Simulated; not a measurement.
Related calculations, starting from Te2Mo (P6_3/mmc).

```yaml
crystal:
  lattice:
    - [3.51820, 0.00000, 0.00000]
    - [-1.75910, 3.04685, 0.00000]
    - [0.00000, 0.00000, 13.97360]
  atoms:
    - { symbol: Te, position: [0.33333, 0.66667, 0.62100] }
    - { symbol: Te, position: [0.66667, 0.33333, 0.12100] }
    - { symbol: Te, position: [0.33333, 0.66667, 0.87900] }
    - { symbol: Te, position: [0.66667, 0.33333, 0.37900] }
    - { symbol: Mo, position: [0.33333, 0.66667, 0.25000] }
    - { symbol: Mo, position: [0.66667, 0.33333, 0.75000] }
```

The cell and positions come from the Crystallography Open Database and are kept as given unless a step says otherwise. Spin-orbit coupling is left out unless a run names it.

G0W0 on PBE, 6×6×2 mesh, hard PAW files, bands and screening cutoff raised together. Program: an electronic-structure code.

```
               run  1000 / bands  G0W0 gap (eV)
2565 bands, 380 eV        0.3899          1.039
1555 bands, 270 eV        0.6431          1.029
 438 bands, 110 eV         2.283          0.988
```

Question: Fit the values against 1000 / bands by a straight line and predict the withheld run, 936 bands, 190 eV (1000 / bands = 1.068). How good is the prediction?

Least squares: the means are x = 1.105 and y = 1.019 eV; Σ(x − x̄)(y − ȳ) = -0.056 and Σ(x − x̄)² = 2.113, so the slope is -0.02651.

G0W0: 1.048 −0.0265 x eV, with an r.m.s. residual of 0.001 eV. It predicts 1.020 eV; the run gave 1.017 eV, a miss of −0.003 eV, 6 % of the range of the series. The prediction is good.

The intercept estimates the gap at the basis limit on this mesh; the two highest rungs alone give 1.053 eV.

Limits: not at the basis limit; no spin-orbit coupling; coarse k mesh.

Measured cost of this study's runs, whether or not they are used above (G0W0, PBE, Te2Mo, 6 atoms, k-mesh 6×6×2, cutoff 640 eV, contour deformation), all on 1 × NVIDIA H100 80GB HBM3 (shared by up to 3 runs) with 4 threads of AMD EPYC 7R13 (Zen 3), shared host:

| empty bands | screening cutoff | wall time |
| --- | --- | --- |
| 392 | 110 eV | 36 s |
| 890 | 190 eV | 98 s |
| 1509 | 270 eV | 5.1 min |
| 2519 | 380 eV | 11 min |

[Paths, hosts, dates, memory and timing lines, banners, echoed tables and standing remarks are left out of the program output.]

[Logs are printed without paths, hosts, clocks, repeated set-up lines and the standing remarks that a program may print on its own settings, such as how far it seeks lower states.]

[Runs of the session that timed out or met a known fault of the program may be left out.]

[Cells called generated may have been cut or substituted from an entry of the Crystallography Open Database or the Materials Project.]

[Hosts, paths, dates, database ids (printed as entryN), source tags and the programs' standing remarks are cut or masked in the printed files.]
